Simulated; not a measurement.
# Settings and their price: liquid 72SiO2-16K2O-12SrO (mol %) at 1500 K (92 atoms)

Density of this cell: 2.61 g/cm³. The cell holds 92 atoms: 23 Si, 10 K, 4 Sr and 55 O. Cell: a = 11.292 Å, b = 11.292 Å, c = 11.292 Å, α = 90.0°, β = 90.0°, γ = 90.0°. 92 atoms (23 Si, 10 K, 4 Sr, 55 O) placed at random at 2.62 g/cm³, melted at 4000 K for 10 ps at fixed volume with the Morse and Coulomb pair potential with partial charges (Pedone, Malavasi, Menziani, Cormack and Segre, J. Phys. Chem. B 110, 11780 (2006)). Snapshot at the end of a hold of 10 ps at 1500 K and fixed volume.

Geometry: as built.

Reference run: Kohn-Sham DFT, PBE, PAW (set soft_2), plane waves, cutoff 420 eV, Γ point, fixed occupations.

```
r.m.s. force component                           : 2.96 eV/Å
pressure                                         : 7.685 GPa
gap (highest filled to lowest empty level) : 1.71 eV
SCF cycles                                       : 11
time                                             : 15 s on 8 threads of Arm Neoverse V2, shared host
```

Q: Estimate how much each variant changes the results, and its time and memory.
- support functions low
- cutoff 500 eV
- JTH PAW set (1380 eV)
- functional r2SCAN (500 eV)

Each row is set against the plane-wave reference (Kohn-Sham DFT, PBE, PAW (set soft_2), plane waves; r.m.s. force component 2.96 eV/Å). Energies are set beside the reference only for runs with its functional, potentials and electron count. The program adds a Pulay correction for the finite basis to its stress, so pressure follows the cutoff otherwise than in a code without one. Times are for 8 threads of Arm Neoverse V2, shared host. The reference's time includes ELF and grids, which some other runs skip.

| run | Δ force, r.m.s. (meV/Å) | share of r.m.s. force (%) | Δ energy (meV/atom) | Δ pressure (GPa) | Δ gap (eV) | cycles | time | host memory (GiB) |
| --- | --- | --- | --- | --- | --- | --- | --- | --- |
| reference | - | - | - | - | - | 11 | 15 s | 1.8 |
| support functions low | 0.83 | 0.028 | -4.29 | 0.0023 | -2.0e-4 | 14 | 1.8 min | 4.1 |
| cutoff 500 eV | 0.743 | 0.0251 | -2.80 | 0.0085 | 6.0e-4 | 11 | 16 s | 2.3 |
| JTH PAW set (1380 eV) | 117 | 3.96 | - | -1.07 | 0.0056 | 15 | 93 s | 12 |
| functional r2SCAN (500 eV) | 171 | 5.77 | - | -3.73 | 0.446 | 11 | 33 s | 4.2 |

Among the changes of functional, dispersion, potentials or spin set against this reference, functional r2SCAN (500 eV) moves the forces most, by 171 meV/Å r.m.s. (5.8 %). Among numerical settings the force difference runs from 0.74 meV/Å (cutoff 500 eV) to 0.83 meV/Å (support functions low). At 92 atoms the run with support functions low takes roughly 7.3 times the time of plane waves (whose run also made extra analyses, so the like-for-like ratio is larger), in 14 SCF cycles against 11. Differences between support functions and plane waves include what basis error the plane-wave run still has. 

[Logs are printed without paths, hosts, clocks, repeated set-up lines and the standing remarks that a program may print on its own settings, such as how far it seeks lower states.]

[Hosts, paths, dates, database ids (printed as entryN), source tags and the programs' standing remarks are cut or masked in the printed files.]
